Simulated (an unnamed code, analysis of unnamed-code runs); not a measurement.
# The vacancy V_H in MgH2 (P4_2/mnm) at charge +1

One charge state (+1) of a vacancy in MgH2 (P4_2/mnm), run in a cell of 72 host atoms with 1 H taken out.

Main program and level: unnamed code; plane-wave PAW DFT, LDA; relaxation and single points of a defect supercell at fixed charge in a uniform background.

**1. The starting structure**

The cell holds 71 atoms: 24 Mg and 47 H. Cell: a = 8.858 Å, b = 8.858 Å, c = 8.919 Å, α = 90.0°, β = 90.0°, γ = 90.0°. It derives from MgH2 (space group P4_2/mnm). Nearest the centre at fractional (0.402, 0.598, 0.500): Mg25 at 1.91 Å, Mg61 at 1.93 Å, Mg67 at 1.93 Å, H47 at 2.45 Å, H34 at 2.71 Å, H28 at 2.71 Å, H32 at 2.71 Å, H27 at 2.71 Å. The cell carries charge +1.

As a file:

```xyz
71
Lattice="8.8582 0.0000 0.0000 0.0000 8.8582 0.0000 0.0000 0.0000 8.9195" Properties=species:S:1:pos:R:3 pbc="T T T"
Mg    2.2146    2.2146    1.4866
Mg    0.0000    0.0000    0.0000
H     3.0810    3.0810    0.0000
H     3.5627    0.8664    1.4866
H     1.3482    1.3482    0.0000
H     0.8664    3.5627    1.4866
Mg    2.2146    2.2146    4.4597
Mg    0.0000    0.0000    2.9732
H     3.0810    3.0810    2.9732
H     3.5627    0.8664    4.4597
H     1.3482    1.3482    2.9732
H     0.8664    3.5627    4.4597
Mg    2.2146    2.2146    7.4329
Mg    0.0000    0.0000    5.9463
H     3.0810    3.0810    5.9463
H     3.5627    0.8664    7.4329
H     1.3482    1.3482    5.9463
H     0.8664    3.5627    7.4329
Mg    2.2146    6.6437    1.4866
Mg    0.0000    4.4291    0.0000
H     3.0810    7.5101    0.0000
H     3.5627    5.2955    1.4866
H     1.3482    5.7773    0.0000
H     0.8664    7.9919    1.4866
Mg    2.2146    6.6437    4.4597
Mg    0.0000    4.4291    2.9732
H     3.0810    7.5101    2.9732
H     1.3482    5.7773    2.9732
H     0.8664    7.9919    4.4597
Mg    2.2146    6.6437    7.4329
Mg    0.0000    4.4291    5.9463
H     3.0810    7.5101    5.9463
H     3.5627    5.2955    7.4329
H     1.3482    5.7773    5.9463
H     0.8664    7.9919    7.4329
Mg    6.6437    2.2146    1.4866
Mg    4.4291    0.0000    0.0000
H     7.5101    3.0810    0.0000
H     7.9919    0.8664    1.4866
H     5.7773    1.3482    0.0000
H     5.2955    3.5627    1.4866
Mg    6.6437    2.2146    4.4597
Mg    4.4291    0.0000    2.9732
H     7.5101    3.0810    2.9732
H     7.9919    0.8664    4.4597
H     5.7773    1.3482    2.9732
H     5.2955    3.5627    4.4597
Mg    6.6437    2.2146    7.4329
Mg    4.4291    0.0000    5.9463
H     7.5101    3.0810    5.9463
H     7.9919    0.8664    7.4329
H     5.7773    1.3482    5.9463
H     5.2955    3.5627    7.4329
Mg    6.6437    6.6437    1.4866
Mg    4.4291    4.4291    0.0000
H     7.5101    7.5101    0.0000
H     7.9919    5.2955    1.4866
H     5.7773    5.7773    0.0000
H     5.2955    7.9919    1.4866
Mg    6.6437    6.6437    4.4597
Mg    4.4291    4.4291    2.9732
H     7.5101    7.5101    2.9732
H     7.9919    5.2955    4.4597
H     5.7773    5.7773    2.9732
H     5.2955    7.9919    4.4597
Mg    6.6437    6.6437    7.4329
Mg    4.4291    4.4291    5.9463
H     7.5101    7.5101    5.9463
H     7.9919    5.2955    7.4329
H     5.7773    5.7773    5.9463
H     5.2955    7.9919    7.4329
```

Known beforehand: the electronic dielectric constant, (4.16, 4.16, 4.21), and the static one, (11.89, 11.89, 8.50), from a response run on this crystal (DFPT, PBEsol) at that run's own cell.

The cell's shortest repeat is 8.9 Å.

**2. Relaxation, LDA**

Each atom starts 0.05 Å or so off its site in a random direction: a symmetric start keeps its symmetry, and would miss off-centre moves and Jahn–Teller distortions. Forces are taken at the zone centre alone. The cell holds 1 electron fewer than the neutral one, with a uniform background that keeps it neutral on the whole.

qp1.relax_smeared/input.yaml

```yaml
crystal:
  lattice:
    - [4.42912451, 0.0, 0.0]
    - [0.0, 4.42912451, 0.0]
    - [0.0, 0.0, 2.9731592]
  atoms:
    - { symbol: Mg, position: [0.5, 0.5, 0.5] }
    - { symbol: Mg, position: [0.0, 0.0, 0.0] }
    - { symbol: H, position: [0.69561272, 0.69561272, 0.0] }
    - { symbol: H, position: [0.80438728, 0.19561272, 0.5] }
    - { symbol: H, position: [0.30438728, 0.30438728, 0.0] }
    - { symbol: H, position: [0.19561272, 0.80438728, 0.5] }
  supercell: [2, 2, 3]
  defects: [{ vacancy: 27 }]
total_charge: 1
basis:
  ecutwfc: 420
  xc_grid: 2
hamiltonian:
  xc: lda
kpoints:
  mp_grid: { grid: [1, 1, 1] }
scf:
  occupations: { method: fermi_dirac, width: 0.01 }
  max_iter: 80
output:
  forces: true
  charged_corrections: { epsilon: [4.16, 4.16, 4.21], static_epsilon: [11.89, 11.89, 8.5] }
relax:
  f_tol: 0.01
  max_steps: 80
  random_displacement: { amplitude: 0.05, seed: 7 }
checkpoint:
  write: "../qp1.relax_smeared.run"
  compress: false
  write_wavefunctions: true
  write_every: 100000
```

Command:

```console
$ dft run input.yaml --threads 4 --pin off --max-ram 7536MiB --backend cpu --events-out ev --progress --plain --runs-dir out
```

Numbers of over 12 decimals in the logs are rounded to 6 here.

The log of the run:

```text
[... repeated set-up lines and file paths are left out, and long positions are rounded to six places ...]
Engine: dft, x86_64-unknown-linux-gnu
Pseudopotentials: kind: paw
Pseudopotential: Mg, paw, valence charge 10, recommended cutoff 420 eV (normal), Mg.paw
Pseudopotential: H, paw, valence charge 1, recommended cutoff 420 eV (normal), H.paw
Functional definition: SPW92
  exchange = slater_x
  correlation = pw_c
Crystal: 71 atoms, lattice volume = 699.899 Å³
Basis set: ecut = 420 eV, 13653 PW (Γ), exchange–correlation on 120×120×120 points (8 copies of the dense FFT grid, shifted against one another)
Bands: 214, of which v1, the nominal top of the filled ones, is band 143 counted from 1 (142 counted from 0)
Symmetry: 1 space group operations
k-points: 1
Non-local potential: Mg, projectors of the file, l = 0: 3, l = 1: 2, l = 2: 1
Non-local potential: H, projectors of the file, l = 0: 2, l = 1: 1
PAW form: soft (Blöchl's): semilocal exchange-correlation on the pseudo side does not see the compensation charge
PAW frozen core: Mg, regenerated for the run's functional, and the local potential with it (the file was generated under x = pbe(κ = 0.804, μ = 0.219515), c = pbe(β = 0.066725))
PAW one-centre angular grid: Mg, 110 points (default); XC on 64 Gauss nodes
PAW one-centre angular grid: H, 110 points (default); XC on 64 Gauss nodes
Initial density: superposition of atomic densities (neutral atoms scaled as one to the charged cell's electrons: chi_scale 0, normalization atom), corrected by the library's trained network
Initial wavefunctions: pseudopotential atomic-orbital guess
Functional: x = slater, c = lda
SCF iter   1: F=—  HF=-46388.922245 eV  |F-HF|=—  |Δ(HF+E_count)|=         —  Δρ=1.17e-2  dr2=1.23e0  ethr=1.77e-3  ⟨swp⟩=6.0  Hψ=865  notcnv=0  defer=25
preconditioner: auto → Resta (q_TF=auto, 2.350 Å⁻¹)  ε∞=2.9  [insulator: Δε(μ)=2.457 eV  Ē_g=9.915 eV  σ=0.010 eV  W_gap=1.00  n_scr=154 (ndim 8)  ℏωp=13.6 eV  f_vac=0.000  D(μ)=0.00/eV (n_scr^D=0)  ε∞_Penn≈2.9]
SCF iter   2: F=—  HF=-46388.540916 eV  |F-HF|=—  |Δ(HF+E_count)|=   3.81e-1  Δρ=5.91e-3  dr2=3.28e-1  ethr=4.32e-4  ⟨swp⟩=2.0  Hψ=251  notcnv=0  defer=67
SCF iter   3: F=—  HF=-46388.407222 eV  |F-HF|=—  |Δ(HF+E_count)|=   1.34e-1  Δρ=8.03e-4  dr2=6.00e-3  ethr=1.15e-4  ⟨swp⟩=5.0  Hψ=203  notcnv=0  defer=67
SCF iter   4: F=—  HF=-46388.406605 eV  |F-HF|=—  |Δ(HF+E_count)|=   6.17e-4  Δρ=1.53e-4  dr2=2.61e-4  ethr=2.10e-6  ⟨swp⟩=3.0  Hψ=373  notcnv=0  defer=67
SCF iter   5: F=—  HF=-46388.406554 eV  |F-HF|=—  |Δ(HF+E_count)|=   5.10e-5  Δρ=3.84e-5  dr2=9.94e-6  ethr=9.11e-8  ⟨swp⟩=2.0  Hψ=290  notcnv=0  defer=67
SCF iter   6: F=-46388.406555 eV  HF=-46388.406555 eV  |F-HF|=3.08e-7  |Δ(HF+E_count)|=   1.36e-6  Δρ=9.90e-6  dr2=5.50e-7  ethr=8.74e-10  ⟨swp⟩=4.0  Hψ=645  notcnv=0
SCF 1 converged in 6 iterations: F = -46388.406555 eV  dr2 = 5.50e-7
  greatest PAW one-centre occupation: 1.000 electrons in one spin orbital (limit 2), on the Mg atom at site 66 (counted from 0), in its partial waves of l = 1
relax step   1: F+E_penalty+E_count = -46388.40655471 eV  Δ(F+E_penalty+E_count) = +0.000e0 eV  max|allowed force component| = 1.428e0 eV/Å  Δτ_max = 0.0000 Å  (6 SCF iters, dr2 threshold 2.50e-6 eV, accepted)
[... the SCF cycles and remarks between the steps are left out from here to the last step ...]
relax step   2: F+E_penalty+E_count = -46389.40187440 eV  Δ(F+E_penalty+E_count) = -9.953e-1 eV  max|allowed force component| = 2.623e-1 eV/Å  Δτ_max = 0.1947 Å  (4 SCF iters, dr2 threshold 1.00e-4 eV, accepted)
relax step   3: F+E_penalty+E_count = -46389.61164202 eV  Δ(F+E_penalty+E_count) = -2.098e-1 eV  max|allowed force component| = 7.291e-2 eV/Å  Δτ_max = 0.1513 Å  (5 SCF iters, dr2 threshold 4.30e-6 eV, accepted)
relax step   4: F+E_penalty+E_count = -46389.62108714 eV  Δ(F+E_penalty+E_count) = -9.445e-3 eV  max|allowed force component| = 7.843e-3 eV/Å  Δτ_max = 0.0400 Å  (5 SCF iters, dr2 threshold 3.32e-7 eV, accepted)
iter 1 solved again at ethr=8.50e-12 eV; its pass at ethr=3.10e-3 eV (dr2=2.43e-8 eV) is discarded
SCF iter   1: F=—  HF=-46389.621087 eV  |F-HF|=—  |Δ(HF+E_count)|=         —  Δρ=2.06e-6  dr2=2.43e-8  ethr=8.50e-12  ⟨swp⟩=1.0  Hψ=598  notcnv=0  defer=66
SCF iter   2: F=-46389.621087 eV  HF=-46389.621087 eV  |F-HF|=1.23e-9  |Δ(HF+E_count)|=   7.32e-9  Δρ=9.36e-7  dr2=7.55e-9  ethr=8.49e-12  ⟨swp⟩=3.0  Hψ=504  notcnv=0
SCF 5 converged in 2 iterations: F = -46389.621087 eV  dr2 = 7.55e-9
relax step   5: F+E_penalty+E_count = -46389.62108715 eV  Δ(F+E_penalty+E_count) = -8.527e-9 eV  max|allowed force component| = 7.849e-3 eV/Å  Δτ_max = 0.0000 Å  (2 SCF iters, accepted)
NSCF: frozen V_eff on 1 k-points
the band table was solved once a step of the walk had ended and its energy, with any forces and stress, was formed, with the checks that follow a solve (992 applications of the Hamiltonian). They found nothing against the state; [...]
SCF converged after 2 iterations
Free energy (F): -46389.621087 eV
Harris-Foulkes:  -46389.621087 eV  (|F-HF|=1.23e-9)
Internal energy: -46389.621087 eV  (E = F + TS)
E sigma→0 (E₀):  -46389.621087 eV
Fermi energy:    3.582850 eV
--- Per-component energies (eV) ---
  E_band       = -8919.697927
  E_kinetic    = 2478.067703
  E_local      = -41044.995032  (includes V_loc(G=0)·N_el)
  E_nonlocal   = 2366.866391
  E_hartree    = 14715.158210
  E_xc         = -1111.261067
  E_vxc        = -1447.278836  (∫ρ·V_xc dr)
  E_paw        = -6525.188180  (= ΣΔE_a)
  E_vpaw       = -702.617044  (= ΣTr[D̂ρ^β])
  E_aug_tail   = -0.058060  (compensation charges beyond the density's cutoff)
  E_ewald      = -17271.822557
  E_core_change = 3.611504  (= ΣΔE_core)
  E_smearing   = -0.000000  (= −TS)
  E_closure    = 0.000000  (closes the sum)
  E_deformation_potential = 10.438493  (in the stress; not in F)
  Σ components = -46389.621087   (vs F -46389.621087, Δ=0.00e0)
--- Forces (eV/Å), atoms counted from 1 ---
  atom   1  Mg     0.00046459    -0.00126007    -0.00078747
  atom   2  Mg     0.00219389    -0.00248402     0.00007745
  [... 6 atoms left out ...]
  atom   9  H      0.00179855    -0.00103775    -0.00319033
  [... 15 atoms left out ...]
  atom  25  Mg     0.00390791    -0.00489741     0.00022012
  [... 2 atoms left out ...]
  atom  28  H      0.00122437    -0.00062183     0.00104930
  [... 3 atoms left out ...]
  atom  32  H      0.00034589    -0.00222132    -0.00127784
  [... 1 atom left out ...]
  atom  34  H     -0.00008783     0.00054803    -0.00010962
  [... 12 atoms left out ...]
  atom  47  H     -0.00202920     0.00274502     0.00126281
  [... 13 atoms left out ...]
  atom  61  Mg    -0.00023864     0.00093731    -0.00427585
  [... 2 atoms left out ...]
  atom  64  H      0.00184577    -0.00193847    -0.00204528
  [... 2 atoms left out ...]
  atom  67  Mg     0.00074262    -0.00136344     0.00489423
  [... 2 atoms left out ...]
  atom  70  H      0.00090833    -0.00139740     0.00213834
  [... 1 atom left out ...]
  max |Σ_I F_I| component: 4.19e-5 eV/Å
--- Charged-cell corrections in eV (Makov–Payne, q = +1.000 e, ε = [11.890, 11.890, 8.500]) ---
  F (periodic)     = -46389.621087  (uncorrected; the corrections below are reported, never added to it)
  E_corr1          = +0.214129  (monopole, q²α_M/2ε̄L, of the cell on which ε is isotropic)
  F Makov-Payne    = -46389.406958  (F + E_corr1; no measured alignment; for a localised charge, not one spread in a band: unchecked)
  no potential alignment in this run, which stands beside a crystal: run the host's input off dft write-host-input, and read the two finished runs by dft place-levels (neither reads a slab, a wire or a sheet, whose cell leaves a vacuum)
--- Band table (eV) ---
  k-point 0: bands = ["-71.1114", "-71.1106", "-71.0717", "-70.8410", [... 206 left out ...] "13.9467", "13.9540", "13.9559", "14.0056"]
--- Relaxed structure (5 steps of the walk, 5 accepted, 0 SCFs on fresh bases) ---
  F+E_penalty+E_count = -46389.62108715 eV   max|allowed force component| = 7.849e-3 eV/Å
  atoms:
    - { symbol: Mg, position: [0.249044, 0.249869, 0.166190] }
    - { symbol: Mg, position: [0.006417, -0.006589, -4.900892516824473e-5] }
    [... 6 atoms left out ...]
    - { symbol: H, position: [0.347501, 0.355034, 0.336152] }
    [... 15 atoms left out ...]
    - { symbol: Mg, position: [0.228118, 0.771772, 0.499956] }
    [... 2 atoms left out ...]
    - { symbol: H, position: [0.159378, 0.646730, 0.340809] }
    [... 3 atoms left out ...]
    - { symbol: H, position: [0.353041, 0.840672, 0.659114] }
    [... 1 atom left out ...]
    - { symbol: H, position: [0.159626, 0.646520, 0.659012] }
    [... 12 atoms left out ...]
    - { symbol: H, position: [0.591166, 0.408485, 0.499951] }
    [... 13 atoms left out ...]
    - { symbol: Mg, position: [0.518904, 0.480882, 0.317093] }
    [... 2 atoms left out ...]
    - { symbol: H, position: [0.644789, 0.652270, 0.336119] }
    [... 2 atoms left out ...]
    - { symbol: Mg, position: [0.518780, 0.481022, 0.682739] }
    [... 2 atoms left out ...]
    - { symbol: H, position: [0.644848, 0.652259, 0.663756] }
    [... 1 atom left out ...]
```

It took 6.3 s on 4 threads of Intel Xeon Platinum 8488C (Sapphire Rapids), shared host; peak memory 0.84 GiB; 20 s of CPU time.

Relaxation path:

```tsv
step	energy less that of the first step (eV)	largest force component (eV/Å)
1	0.0000	1.4276
2	-0.9953	0.2623
3	-1.2051	0.0729
4	-1.2145	0.0078
5	-1.2145	0.0078
```

The atoms that moved most (Å, from the sites as typed, ahead of the random displacement, the mean shift of all atoms taken out):

```tsv
atom	dx	dy	dz	length
Mg25	-0.196	0.197	0.000	0.278
Mg61	0.165	-0.166	-0.144	0.275
Mg67	0.164	-0.164	0.144	0.273
H29	-0.111	0.108	0.000	0.155
H41	0.052	-0.055	-0.124	0.145
H53	0.053	-0.053	0.123	0.144
H34	0.063	-0.046	-0.068	0.104
H27	0.045	-0.061	0.068	0.102
```

The largest force component ends at 0.0078 eV/Å, within the tolerance of 0.01 eV/Å. The energy fell by 1.21 eV, counted from the randomly displaced start.

Neighbours of the ideal centre at the end:

```tsv
atom	distance (Å)
Mg25	2.180
Mg67	2.189
Mg61	2.192
H47	2.370
H34	2.611
H27	2.612
H28	2.613
H32	2.614
H70	2.643
H64	2.643
H9	2.645
H15	2.645
```

(Continued in part 2 of 2.)

[Logs are printed without paths, hosts, clocks, repeated set-up lines and the standing remarks that a program may print on its own settings, such as how far it seeks lower states.]

[Hosts, paths, dates, database ids (printed as entryN), source tags and the programs' standing remarks are cut or masked in the printed files.]

[A defect's name tells the site on which it was built; relaxed atoms can leave that site.]

[For some hosts the program warned that the k-mesh of the response run may be too coarse for force constants and the static dielectric constant; such warnings are not shown here.]
